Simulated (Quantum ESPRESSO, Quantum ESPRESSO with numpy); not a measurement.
**What limits the mobility in SrCl2**

Estimate the carrier mobilities of SrCl2 from masses, dielectric constants, phonons and deformation potentials. The cell was relaxed beforehand at this level; its volume lies 7.5 % under that of the starting entry.

Program: Quantum ESPRESSO 7.5. Level of theory: DFT LDA, scalar-relativistic, plane waves, GBRV ultrasoft pseudopotentials. Results are calculated unless marked as measured.

Most raw output is cut from this account.

## Step 1: Starting point

It takes space group Fm-3m (No. 225, cubic). Conventional cell: a = 6.799 Å, b = 6.799 Å, c = 6.799 Å, α = 90.00°, β = 90.00°, γ = 90.00°. Sr has 8 Cl at 2.94 Å nearest. Cl has 4 Sr at 2.94 Å nearest. Farther neighbours and most contacts between anions are not listed.

## Step 2: Ground state

The self-consistent density of the unstrained cell, on which its band runs build.

Input file scf.in:

```
 &control
    calculation='scf',
    prefix='x',
    outdir='./tmp',
    pseudo_dir='./pseudo',
    tprnfor=.true.,
    tstress=.true.,
 /
 &system
    ibrav=0,
    nat=3,
    ntyp=2,
    ecutwfc=40.0,
    ecutrho=240.0,
    occupations='fixed',
    nbnd=14,
 /
 &electrons
    conv_thr=1.0d-12,
    mixing_beta=0.7,
    electron_maxstep=100,
 /
ATOMIC_SPECIES
 Sr     87.6200  Sr.upf
 Cl     35.4500  Cl.upf
CELL_PARAMETERS angstrom
     0.000000000    3.399473375    3.399473375
     3.399473375    0.000000000    3.399473375
     3.399473375    3.399473375    0.000000000
ATOMIC_POSITIONS crystal
 Sr     0.000000000   0.000000000   0.000000000
 Cl     0.250000000   0.250000000   0.250000000
 Cl     0.750000000   0.750000000   0.750000000
K_POINTS automatic
 6 6 6 0 0 0
```

Run with:

```console
$ OMP_NUM_THREADS=1 mpirun -n 4 pw.x -nk 4 -in scf.in > scf.out
```

Run time: 11 s. Hardware: 4 MPI ranks of Arm Neoverse N1, shared host; peak memory 0.09 GiB.

This step gave:

```
free energy                  : -1868.6969 eV
energy per atom              : -622.8990 eV
volume per atom              : 26.19 Å³
pressure                     : -0.005 GPa
gap on the ground-state mesh : 5.101 eV
```

At this level the gap is 5.10 eV on the k-mesh of the self-consistent run, which can miss the band edges.

## Step 3: Curvature at the band edges

The curvature is taken from levels at small steps around each extremum, in 13 directions and at two step lengths.

Input file bands.in:

```
 &control
  verbosity = 'high'
    calculation='bands',
    prefix='x',
    outdir='./tmp',
    pseudo_dir='./pseudo',
 /
 &system
  nbnd = 21
    ibrav=0,
    nat=3,
    ntyp=2,
    ecutwfc=40.0,
    ecutrho=240.0,
    occupations='fixed',
 /
 &electrons
  diago_full_acc = .true.
  diago_thr_init = 1.0d-9
    conv_thr=1.0d-12,
    mixing_beta=0.7,
    electron_maxstep=100,
 /
ATOMIC_SPECIES
 Sr     87.6200  Sr.upf
 Cl     35.4500  Cl.upf
CELL_PARAMETERS angstrom
     0.000000000    3.399473375    3.399473375
     3.399473375    0.000000000    3.399473375
     3.399473375    3.399473375    0.000000000
ATOMIC_POSITIONS crystal
 Sr     0.000000000   0.000000000   0.000000000
 Cl     0.250000000   0.250000000   0.250000000
 Cl     0.750000000   0.750000000   0.750000000
K_POINTS crystal
 159
   0.000000000 -0.500000000 -0.500000000 1
   0.000000000 -0.478358280 -0.478358280 1
   0.021641720 -0.500000000 -0.478358280 1
   0.021641720 -0.478358280 -0.500000000 1
   0.015303007 -0.484696993 -0.469393987 1
  -0.015303007 -0.484696993 -0.500000000 1
   0.015303007 -0.469393987 -0.484696993 1
  -0.015303007 -0.500000000 -0.484696993 1
      [... 151 more points cut here ...]
```

Run with:

```console
$ OMP_NUM_THREADS=1 mpirun -n 4 pw.x -nk 4 -in bands.in > bands.out
```

Run time: 49 s. Hardware: 4 MPI ranks; peak memory 0.09 GiB.

This step gave:

```
gap                             : 5.101 eV
least direct gap at the extrema : 5.101 eV
```

Principal masses from central differences at 0.008 and 0.03 1/Å; none where several bands meet, where no mass tensor could be fitted or where the gap at the point is too small for a parabola; 0.04 and 0.08 1/Å away from Γ, extrapolated to zero step, since the plane-wave count jumps with k. Band extrema:

| band | point | k1 | k2 | k3 | valleys in the zone | degeneracy | E - E_VBM (eV) | direct gap there (eV) | m1 (m_e) | m2 (m_e) | m3 (m_e) | DOS mass of one valley (m_e) | conductivity mass (m_e) | non-parabolicity (1/eV) |
| --- | --- | --- | --- | --- | --- | --- | --- | --- | --- | --- | --- | --- | --- | --- |
| conduction | X | 0 | 0.5 | 0.5 | 3 | 1 | 5.101 | 5.101 | 0.593 | 0.593 | 0.913 | 0.685 | 0.672 | - |
| conduction | Γ | 0 | 0 | 0 | 1 | 1 | 5.174 | 5.551 | 0.363 | 0.363 | 0.363 | 0.363 | 0.363 | - |
| valence | X | 0 | 0.5 | 0.5 | 3 | 1 | 0 | 5.101 | 0.382 | 3.46 | 3.46 | 1.66 | 0.938 | - |

The refined gap is 5.101 eV, within a few meV of the value on the ground-state mesh.

## Step 4: Deformation potentials

Levels of different cells share no zero. Differences between bands need none; single edges are taken against the potential at the nuclei and a deep semicore band.

This step: DFT LDA, scalar-relativistic, plane waves, GBRV ultrasoft pseudopotentials (Quantum ESPRESSO with numpy post-processing).

This step gave:

| Quantity | Value |
| --- | --- |
| bulk modulus | 44.3 GPa |
| conduction volume potential | 3.721 eV, from the deepest semicore band |
| valence volume potential | 2.832 eV, from the deepest semicore band |
| C11 | 82 GPa |
| C12 | 25.3 GPa |
| C44 | 11.6 GPa |
| Ξu of the X valleys | -0.168 eV, Herring-Vogt Xi_u of that conduction valley |
| effective acoustic potentials | 3.72 eV, electrons, as the scattering model takes them: the volume part, with a shear part where a uniaxial potential or b and d were obtained; below cubic symmetry the r.m.s. over the strain directions that were run, each counted once |
| volume deformation potential of the gap | 0.889 eV, dE_gap/dlnV |
| pressure coefficient of the gap | -20.1 meV/GPa |

Central differences at +-0.01; hydro per unit volume strain; trig: xy = yz = xz; mean over a degenerate set; potential at the nuclei: smooth potential under a Gaussian of 0.2 Å, mean over atoms; neither reference gives absolute potentials. Deformation, by row:

| strain | band | point | kx (Å⁻¹) | ky (Å⁻¹) | kz (Å⁻¹) | dE/d(strain), from the electrostatic potential at the nuclei (eV) | the same from the deepest semicore band (eV) | lowest branch less the mean (eV) | highest branch less the mean (eV) |
| --- | --- | --- | --- | --- | --- | --- | --- | --- | --- |
| hydro | conduction | X | -0.924 | 0 | 0 | 1.338 | 3.721 | - | - |
| hydro | conduction | Γ | 0 | 0 | 0 | -3.44 | -1.057 | - | - |
| hydro | valence | X | -0.924 | 0 | 0 | 0.448 | 2.832 | - | - |
| zz | conduction | X | -0.924 | 0 | 0 | 1.396 | 3.783 | - | - |
| zz | conduction | X | 0 | 0 | -0.924 | 1.228 | 3.615 | - | - |
| zz | conduction | Γ | 0 | 0 | 0 | -3.415 | -1.028 | - | - |
| zz | valence | X | -0.924 | 0 | 0 | 2.674 | 5.061 | - | - |
| zz | valence | X | 0 | 0 | -0.924 | -4.001 | -1.614 | - | - |
| trig | conduction | X | -0.924 | 0 | 0 | -0.054 | -0.066 | - | - |
| trig | conduction | Γ | 0 | 0 | 0 | 0.009 | -0.004 | - | - |
| trig | valence | X | -0.924 | 0 | 0 | -0.013 | -0.025 | - | - |

One per cent more volume, by uniform scaling, moves the gap of 5.10 eV by +9 meV.

## Step 5: Zone-centre phonons and dielectric response

Polar scattering is set by the two dielectric constants and the longitudinal optical modes, which linear response at the zone centre gives.

This step: DFT LDA, scalar-relativistic, plane waves, GBRV ultrasoft pseudopotentials (Quantum ESPRESSO 7.5).

Input file ph.in:

```
phonons
 &inputph
    prefix='x',
    outdir='./tmp',
    fildyn='g.dyn',
    tr2_ph=1.0d-16,
    epsil=.true.,
 /
0.000000000 0.000000000 0.000000000
```

scf.in is that of step 2.

Run with:

```console
$ OMP_NUM_THREADS=1 mpirun -n 4 ph.x -nk 4 -in ph.in > ph.out
```

Elapsed: 3.3 min, on 4 MPI ranks; peak memory 0.23 GiB; 13 min of CPU time.

ε∞:

```
3.13 0.00 0.00
0.00 3.13 0.00
0.00 0.00 3.13
```

Born charge (rows field, columns displacement), before the sum rule (e), principal values of the symmetric part by kind of site:

| atom | atoms with these values | low | middle | high | mean |
| --- | --- | --- | --- | --- | --- |
| Sr1 | 1 | 2.49 | 2.49 | 2.49 | 2.49 |
| Cl2 | 2 | -1.24 | -1.24 | -1.24 | -1.24 |

In full for Cl2:

```
-1.24  0.00  0.00
 0.00 -1.24  0.00
 0.00  0.00 -1.24
```

Normalised displacements of the dynamical-matrix file; no sum rule. The modes at Γ (shares of kinetic energy by element, %):

| mode | frequency (cm⁻¹) | symmetry | Sr % | Cl % |
| --- | --- | --- | --- | --- |
| 1 | -5.0 | T_1u G_15 G_4- I | 55 | 45 |
| 2 | -5.0 | T_1u G_15 G_4- I | 55 | 45 |
| 3 | -5.0 | T_1u G_15 G_4- I | 55 | 45 |
| 4 | 155.4 | T_1u G_15 G_4- I | 45 | 55 |
| 5 | 155.4 | T_1u G_15 G_4- I | 45 | 55 |
| 6 | 155.4 | T_1u G_15 G_4- I | 45 | 55 |
| 7 | 191.5 | T_2g G_25' G_5+ R | 0 | 100 |
| 8 | 191.5 | T_2g G_25' G_5+ R | 0 | 100 |
| 9 | 191.5 | T_2g G_25' G_5+ R | 0 | 100 |

Displacements in mode 4 (155.4 cm⁻¹), the largest set to 1:
```
Sr1  0.81 -0.29 -0.68
Cl2 -1.00  0.36  0.84
Cl3 -1.00  0.36  0.84
```

Displacements in mode 9 (191.5 cm⁻¹), the largest set to 1:
```
Sr1  0.00  0.00  0.00
Cl2 -0.54  0.22 -1.00
Cl3  0.54 -0.22  1.00
```

The ε∞ is isotropic, 3.13. Mean Born charge (rows field, columns displacement), before the sum rule: Sr1 2.49, Cl2 -1.24 e.

## Step 6: dynmat.x

The dynamical matrix is diagonalised with the sum rule, and the modes' dipoles give the ionic part of the static constant.

Input file dynmat.in:

```
 &input
    fildyn='g.dyn',
    asr='simple',
    fileig='dynmat.eig',
    lperm=.true.,
 /
```

Run with:

```console
$ dynmat.x -in dynmat.in > dynmat.out
```

Wall time 0.5 s (1 thread); peak memory 0.23 GiB.

Unit eigenvectors of the mass-weighted matrix after the sum rule; no LO-TO term. Modes at Γ, with each element's share of the kinetic energy:

| mode | frequency (cm⁻¹) | symmetry | Sr % | Cl % |
| --- | --- | --- | --- | --- |
| 1 | 0.0 | T_1u G_15 G_4- I | 55 | 45 |
| 2 | 0.0 | T_1u G_15 G_4- I | 55 | 45 |
| 3 | 0.0 | T_1u G_15 G_4- I | 55 | 45 |
| 4 | 155.5 | T_1u G_15 G_4- I | 45 | 55 |
| 5 | 155.5 | T_1u G_15 G_4- I | 45 | 55 |
| 6 | 155.5 | T_1u G_15 G_4- I | 45 | 55 |
| 7 | 191.6 | T_2g G_25' G_5+ R | 0 | 100 |
| 8 | 191.6 | T_2g G_25' G_5+ R | 0 | 100 |
| 9 | 191.6 | T_2g G_25' G_5+ R | 0 | 100 |

Each mode apart, no LO-TO term. Lines of the infrared spectrum (strongest = 100):

| position (cm⁻¹) | lines merged | label | IR intensity, relative |
| --- | --- | --- | --- |
| 155 | 3 | T_1u G_15 G_4- I | 100 |
| 192 | 3 | T_2g G_25' G_5+ R | 0.0 |

ε₀ (ions relaxed, fixed cell):

```
7.23 0.00 0.00
0.00 7.23 0.00
0.00 0.00 7.23
```

The highest mode in this list at Γ, 191.6 cm⁻¹, is mostly motion of Cl (100 % of the kinetic energy). The infrared spectrum is led by the line at 155 cm⁻¹ (T_1u G_15 G_4- I).

## Step 7: Zone-centre modes with the field of longitudinal waves

Input file dynmat.in:

```
 &input
    fildyn='g.dyn',
    asr='simple',
    fileig='dynmat.eig',
    q(1)=1.0,
    q(2)=0.0,
    q(3)=0.0,
 /
```

Run with:

```console
$ dynmat.x -in dynmat.in > dynmat.out
```

Wall time 0.48 s (1 thread); peak memory 0.23 GiB.

## Step 8: Models fed with these numbers

The masses and dielectric data now enter closed formulas: Feynman's polaron for polar coupling.

This step: DFT LDA, scalar-relativistic, plane waves, GBRV ultrasoft pseudopotentials (Quantum ESPRESSO with numpy post-processing).

Isotropic Froehlich model, one effective LO mode; binding, v, w, mass and radius near 0 K, while the mobility takes v and w at 300 K. Polarons, by row:

| carrier | Froehlich alpha | alpha hw (meV) | Feynman binding energy (meV) | v | w | model mass v²/w² (band masses) | radius (Å) | Hellwarth mobility at 300 K (cm²/Vs) |
| --- | --- | --- | --- | --- | --- | --- | --- | --- |
| electron | 3.23 | 94.4 | 99.5 | 3.43 | 2.46 | 1.94 | 18.5 | 8.86 |
| hole | 5.02 | 147 | 161 | 4.04 | 2.07 | 3.79 | 8.9 | 2.53 |

Polar modes alone. Electron mobility, Hellwarth polaron against temperature:

| temperature (K) | electron mobility, Hellwarth polaron (cm²/Vs) |
| --- | --- |
| 100 | 44.9 |
| 150 | 19 |
| 200 | 12.8 |
| 300 | 8.86 |
| 400 | 7.43 |
| 500 | 6.66 |
| 700 | 5.78 |

Polar modes alone. Table of hole mobility, Hellwarth polaron by temperature:

| temperature (K) | hole mobility, Hellwarth polaron (cm²/Vs) |
| --- | --- |
| 100 | 12.5 |
| 150 | 5.1 |
| 200 | 3.45 |
| 300 | 2.53 |
| 400 | 2.25 |
| 500 | 2.11 |
| 700 | 1.96 |

Formulas: α = (e²/4πε₀ħ)(1/ε∞ − 1/ε₀)√(m/2ħω) with the density-of-states mass of one valley; Feynman's variational v and w at temperature (Ōsaka), with Hellwarth's mobility on the conductivity mass; acoustic rate ∝ D² kT g(E)/C; Brooks–Herring impurities; elastic rates added at each energy, and the polar term solved with its in-scattering on Rode's ladder of energies E ± ħω; hydrogenic level 13.6 eV · m/ε₀² on the conductivity mass.

The models took:

| Quantity | Value |
| --- | --- |
| masses from | DFT LDA, scalar-relativistic, plane waves, GBRV ultrasoft pseudopotentials  |
| coupling from | DFT LDA, scalar-relativistic, plane waves, GBRV ultrasoft pseudopotentials  |
| ε∞ | 3.133  |
| ε static | 7.226  |
| LO energy | 29.27 meV, effective (Hellwarth-Biaggio B) |
| longitudinal modulus | 68.6 GPa |
| potential reference | deepest semicore band  |
| electron DOS mass | 0.685 m_e, one valley and band |
| electron conductivity mass | 0.672 m_e |
| electron valleys or bands | 3  |
| hole DOS mass | 1.66 m_e, one valley and band |
| hole conductivity mass | 0.938 m_e |
| hole valleys or bands | 3  |

## Step 9: Outcome

```
electron polaron : α = 3.23, binding 99.5 meV, Hellwarth mobility (polar modes) 8.86 cm²/Vs at 300 K
hole polaron     : α = 5.02, binding 161 meV, Hellwarth mobility (polar modes) 2.53 cm²/Vs at 300 K
```

What this shows: Both carriers couple with intermediate strength, and form large polarons of raised mass. No relaxation-time mobility is given for the electron: its polar coupling is too strong for a scattering picture. No relaxation-time mobility is given for the hole: its polar coupling is too strong for a scattering picture. The continuum model cannot tell whether a carrier traps itself on a few atoms, as holes do in many halides and oxides. These are closed-form models on parabolic, isotropic bands, good for trends. They leave out intervalley, optical deformation and piezoelectric scattering, so where polar coupling is weak the mobilities can be several times too high, for holes up to ten times. The order of the valleys is fragile: by their volume potentials in LDA the Γ valley drops below the X valley at a volume change of about +1.5 %, while the starting entry lies at +8.1 %, beyond that point. Semilocal functionals usually give gaps that are too small, and light masses that are too light along with them. Spin–orbit coupling is left out, which can shift and split bands of the heavier elements.

[Launcher and loader lines and one remark on files are left out of these logs.]

[Logs are printed without paths, hosts, clocks, repeated set-up lines and the standing remarks that a program may print on its own settings, such as how far it seeks lower states.]

[Hosts, paths, dates, database ids (printed as entryN), source tags and the programs' standing remarks are cut or masked in the printed files.]
